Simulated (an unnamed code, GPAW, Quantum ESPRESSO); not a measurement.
# Simulated XPS, UPS and emission spectra of CsSnBr3, part 4 of 11

Wanted: projected DOS of CsSnBr3, weighted into photoemission and X-ray emission spectra, at several levels of theory.

unnamed code, Quantum ESPRESSO 7.5 and GPAW 26.7.0; DFT, PBEsol, plane-wave PAW, default files, scalar-relativistic (the session's first sound run).

So far. Step 2 (Self-consistent run, DOS and bands): At this level the gap is 0.42 eV on the path. Step 4 (With LDA): At this level the gap is 0.43 eV on the path.

### Step 6. Another volume

A changed volume shows how band widths and levels follow the bond length.

The cell differs from the one that the last finished run ended in (a 5.839 → 5.916 Å, b 5.839 → 5.916 Å, c 5.839 → 5.916 Å).

Contents of input.yaml:

```yaml
crystal:
  lattice:
    - [5.9158434427, 0.0, 0.0]
    - [0.0, 5.9158434427, 0.0]
    - [0.0, 0.0, 5.9158434427]
  atoms:
    - { symbol: Cs, position: [0.0, 0.0, 0.0] }
    - { symbol: Sn, position: [0.5, 0.5, 0.5] }
    - { symbol: Br, position: [0.0, 0.5, 0.5] }
    - { symbol: Br, position: [0.5, 0.5, 0.0] }
    - { symbol: Br, position: [0.5, 0.0, 0.5] }
kpoints:
  mp_grid: { grid: [4, 4, 4] }
  band_path:
    path:
      - [[0.0, 0.0, 0.0], [0.0, 0.5, 0.0], [0.5, 0.5, 0.0], [0.0, 0.0, 0.0], [0.5, 0.5, 0.5], [0.0, 0.5, 0.0]]
      - [[0.5, 0.5, 0.5], [0.5, 0.5, 0.0]]
    npoints: 15
scf:
  occupations: { method: fermi_dirac, width: 0.02 }
  n_extra_bands: 14
hamiltonian:
  xc: pbesol
  pseudopotentials: { kind: paw }
output:
  forces: true
  stress: true
  dos:
    projected: true
    de: 0.05
    e_range: [-36, 12]
    nscf_kmesh: { grid: [8, 8, 8] }
  fatbands: true
```

Launch:

```
$ dft run input.yaml --threads 4 --pin off --max-ram 8192MiB --backend cpu --events-out ev --progress --plain --runs-dir out
```

Numbers of over 12 decimals in the logs are rounded to 6 here.

The program printed:

```text
[...]
Crystal: 5 atoms, lattice volume = 207.038 Å³
Basis set: ecut = 420 eV, 3959 PW (Γ), exchange–correlation on 80×80×80 points (8 copies of the dense FFT grid, shifted against one another)
Bands: 36, of which v1, the nominal top of the filled ones, is band 22 counted from 1 (21 counted from 0)
Symmetry: 48 space group operations
[...]
k-points: 10 of 64
[...]
SCF iter   1: F=—  HF=-19750.940351 eV  |F-HF|=—  |Δ(HF+E_count)|=         —  Δρ=1.38e-3  dr2=5.60e-3  ethr=1.77e-3  ⟨swp⟩=7.6  Hψ=2006  notcnv=0  defer=14
[...]
SCF iter   7: F=-19750.938628 eV  HF=-19750.938628 eV  |F-HF|=1.76e-9  |Δ(HF+E_count)|=   1.09e-7  Δρ=2.15e-6  dr2=1.10e-8  ethr=2.27e-10  ⟨swp⟩=12.6  Hψ=2181  notcnv=0
SCF 1 converged in 7 iterations: F = -19750.938628 eV  dr2 = 1.10e-8
[...]
SCF converged after 7 iterations
Free energy (F): -19750.938628 eV
[...]
Internal energy: -19750.938628 eV  (E = F + TS)
E sigma→0 (E₀):  -19750.938628 eV
Fermi energy:    4.123620 eV
[...]
--- Stress (GPa, compression-positive) ---
       -1.313812       0.000000       0.000000
        0.000000      -1.313812       0.000000
        0.000000       0.000000      -1.313812
  P = ⅓ Tr σ = -1.3138 GPa (-13.138 kbar)
--- Band table (eV; the first three rows and the last of 10) ---
  k-point 0: bands = [... 18 lower, 1.1660, 1.2781, 1.2781, 1.2781, 6.2032, 7.3674, 7.3674, 7.9885, ... 10 higher]
  k-point 1: bands = [... 18 lower, 1.1024, 1.2192, 1.2192, 1.3454, 6.7273, 7.0706, 7.7315, 7.8021, ... 10 higher]
  k-point 2: bands = [... 18 lower, 1.0417, 1.1762, 1.1762, 2.0063, 5.3810, 7.6366, 8.1530, 8.1530, ... 10 higher]
  k-point 9: bands = [... 18 lower, 1.6348, 1.6348, 1.6348, 3.8284, 4.4408, 4.4408, 4.4408, 7.7091, ... 10 higher]
```

The job ended after 5.1 s (4 threads of INTEL XEON PLATINUM 8581C at 2.30GHz (Emerald Rapids), shared host; peak memory 0.75 GiB; 19 s of CPU time).

This step gave:

```
free energy                                    : -19750.9386 eV
Fermi energy                                   : 4.124 eV
pressure                                       : -1.314 GPa
gap on the k-mesh                              : 0.6125 eV
share of occupied states in no projected shell : 0.0029 of the occupied states in the window
gap on the path                                : 0.6125 eV
least direct gap on the path                   : 0.6125 eV
```

The electronic bands at the labelled points (eV, zero at the valence-band maximum; v1 is the highest filled band, c1 the lowest empty one):

```
          point     v4     v3     v2     v1    c1    c2    c3    c4
              Γ  -2.66  -2.55  -2.55  -2.55  2.38  3.54  3.54  4.16
0.53 of the way  -2.73  -2.61  -2.61  -2.46  2.90  3.16  3.94  4.03
              X  -2.79  -2.65  -2.65  -1.82  1.55  3.81  4.33  4.33
0.47 of the way  -2.76  -2.70  -2.44  -1.61  1.36  2.97  4.10  4.19
              M  -2.91  -2.91  -2.21  -0.89  1.12  1.12  3.94  4.57
0.47 of the way  -2.73  -2.67  -2.43  -2.25  2.69  2.85  3.60  4.14
              Γ  -2.66  -2.55  -2.55  -2.55  2.38  3.54  3.54  4.16
0.47 of the way  -2.48  -2.48  -2.46  -2.36  2.84  2.84  3.01  3.76
              R  -2.19  -2.19  -2.19   0.00  0.61  0.61  0.61  3.88
0.47 of the way  -2.50  -2.45  -2.34  -1.34  1.06  2.29  2.56  4.19
              X  -2.79  -2.65  -2.65  -1.82  1.55  3.81  4.33  4.33
      jump to R  -2.19  -2.19  -2.19   0.00  0.61  0.61  0.61  3.88
0.53 of the way  -2.49  -2.49  -2.20  -0.75  0.90  0.90  2.58  4.35
              M  -2.91  -2.91  -2.21  -0.89  1.12  1.12  3.94  4.57
```

Of the projections kept (Cs s, Cs p, Sn s, Sn p, Br s, Br p, not projected), the largest for each band there; the rest of the weight can lie on other orbitals:

```
point         v4         v3         v2         v1         c1                  c2                  c3                  c4
    Γ  Br p 1.00  Br p 0.99  Br p 0.99  Br p 0.99  Cs s 0.81  not projected 1.00  not projected 1.00  not projected 1.00
    X  Br p 0.99  Br p 0.99  Br p 0.99  Br p 0.76  Sn p 0.80           Cs s 0.75           Sn p 0.65           Sn p 0.65
    M  Br p 0.99  Br p 0.99  Br p 1.00  Br p 0.67  Sn p 0.78           Sn p 0.78           Sn p 0.65  not projected 1.00
    Γ  Br p 1.00  Br p 0.99  Br p 0.99  Br p 0.99  Cs s 0.81  not projected 1.00  not projected 1.00  not projected 1.00
    R  Br p 1.00  Br p 1.00  Br p 1.00  Br p 0.63  Sn p 0.87           Sn p 0.87           Sn p 0.87           Cs s 0.84
    X  Br p 0.99  Br p 0.99  Br p 0.99  Br p 0.76  Sn p 0.80           Cs s 0.75           Sn p 0.65           Sn p 0.65
```

The DOS has structure finer than the step of the table below, so its rows give means over 1 eV, whole bins alone (the curve runs from -23.5 to 6.92 eV). Peaks (eV: height): total -22.0: 120, -14.9: 26.2, -8.8: 60, -2.6: 17.1; Br 4p -4.6: 3.77, -3.5: 8.87, -2.6: 16.7; Cs 5p -8.8: 59.5; Sn 5s -15.1: 0.437, -7.8: 1.32, -1.8: 0.380; Sn 5p -14.9: 1.88, -4.6: 1.51, 1.5: 1.76, 4.2: 1.68.

* holds the states left over by the projection beside any projected weight of its own. The DOS by E, zero at the valence-band maximum; means over each step; 7 of 10 lines; values in states/eV/cell:

```
E (eV)   total    Br 4p    Cs 5p    Sn 5s    Sn 5p    Br 4s   Cs 6p*
   -22    12.0   0.0105        0   4.8e-5  0.00234  0.00624        0
   -21       0        0        0        0        0        0        0
   -20       0        0        0        0        0        0        0
   -19       0        0        0        0        0        0        0
   -18       0        0        0        0        0        0        0
   -17       0        0        0        0        0        0        0
   -16       0        0        0        0        0        0        0
   -15    6.00  0.00666  0.00218   0.0821    0.306     5.50        0
   -14       0        0        0        0        0        0        0
   -13       0        0        0        0        0        0        0
   -12       0        0        0        0        0        0        0
   -11       0        0        0        0        0        0        0
   -10       0        0        0        0        0        0        0
    -9    6.00   0.0353     5.95   3.2e-5  0.00680  0.00556   4.7e-4
    -8    1.14    0.362   9.1e-5    0.730   0.0141   0.0305  0.00259
    -7   0.845    0.207   1.4e-4    0.576   0.0176   0.0408  0.00295
    -6  0.0160  0.00164        0   0.0127   3.2e-4  0.00115   7.2e-5
    -5    1.40    0.982        0  0.00401    0.403  0.00451  0.00757
    -4    3.14     2.40        0   0.0651    0.533   0.0431   0.0238
    -3    9.41     9.02        0   0.0341    0.157   0.0276    0.103
    -2    3.44     3.04        0    0.246    0.105   0.0141   0.0235
    -1   0.590    0.339        0    0.161   0.0703   0.0108  0.00811
     0  0.0113  0.00608        0  0.00356  0.00135   1.9e-4   1.0e-4
     1   0.998   0.0928        0  0.00416    0.779   0.0813   0.0395
     2    1.61    0.271        0   0.0260     1.12   0.0975   0.0695
     3    1.90    0.356        0   0.0303    0.920   0.0829    0.171
     4    5.03    0.568        0  0.00710     1.16   0.0345     2.30
     5    7.21    0.131        0  0.00548    0.175  0.00384     6.69
     6    4.08   0.0450        0  0.00212   0.0452  0.00398     3.89
```

Maxima picked by a test of local sharpness, so broad peaks and shoulders can be missing; peaks within 0.45 eV of a curve's cut are left out. Valence peaks, by row:

```
photon energy (eV)  binding energy (eV)  height (% of the maximum within 13 eV)  main shell  its share (%)
              21.2                8.756                                   73.44       Cs 5p          98.61
              21.2                4.456                                   23.07       Br 4p          92.24
              21.2                2.656                                     100       Br 4p          99.59
                60                21.96                                    3212       Sn 4d          99.64
                60                14.96                                   81.24       Br 4s           65.8
                60                8.756                                     100       Cs 5p          91.15
                60                4.456                                   28.42       Br 4p          68.35
                60                2.656                                    96.9       Br 4p          93.79
               100                21.96                                   328.3       Sn 4d          94.48
               100                14.91                                   83.63       Br 4s          95.01
               100                8.756                                   68.06       Cs 5p          95.16
               100                4.456                                   25.26       Br 4p          82.76
               100                2.656                                     100       Br 4p          97.82
              1487                21.96                                     224       Sn 4d          93.49
              1487                14.91                                   54.35       Br 4s          93.92
              1487                8.756                                   75.01       Cs 5p          96.56
              1487                4.456                                   25.33       Br 4p          82.87
              1487                2.656                                     100       Br 4p          98.24
              8048                21.96                                   84.44       Sn 4d          62.42
              8048                14.91                                   89.98       Br 4s          96.91
              8048                8.756                                     100       Cs 5p          97.03
              8048                4.456                                   18.36       Br 4p          70.98
              8048                2.656                                   63.45       Br 4p          96.11
```

Spectra as before, but with a recipe of its own (widths, and in some runs the light), which changes peak heights and what is resolved: Gaussian 0.45 eV, Lorentzian 0.05 eV plus 0.05 times the binding energy, unpolarised light, analyser at 54.7°, Fermi edge at 300 K; some photon energies differ too.

The two runs compared:

```
                         quantity  this run  base run  difference
             gap on the path (eV)    0.6125    0.4167       0.196
least direct gap on the path (eV)    0.6125    0.4167       0.196
           gap on the k-mesh (eV)   0.61246   0.41671       0.196
```

One result that differs is the gap on the path, 0.613 eV against 0.417 eV.

(Continued in part 5 of 11.)

[Logs are printed without paths, hosts, clocks, repeated set-up lines and the standing remarks that a program may print on its own settings, such as how far it seeks lower states.]

[Hosts, paths, dates, database ids (printed as entryN), source tags and the programs' standing remarks are cut or masked in the printed files.]

[Maps of the electrostatic potential energy from the unnamed code leave out the sawtooth potential of an applied field or a dipole correction, so their vacuum need not be flat; work functions include it.]

[Peak lists hold at most the 14 tallest peaks of each spectrum; further lines can be left out.]
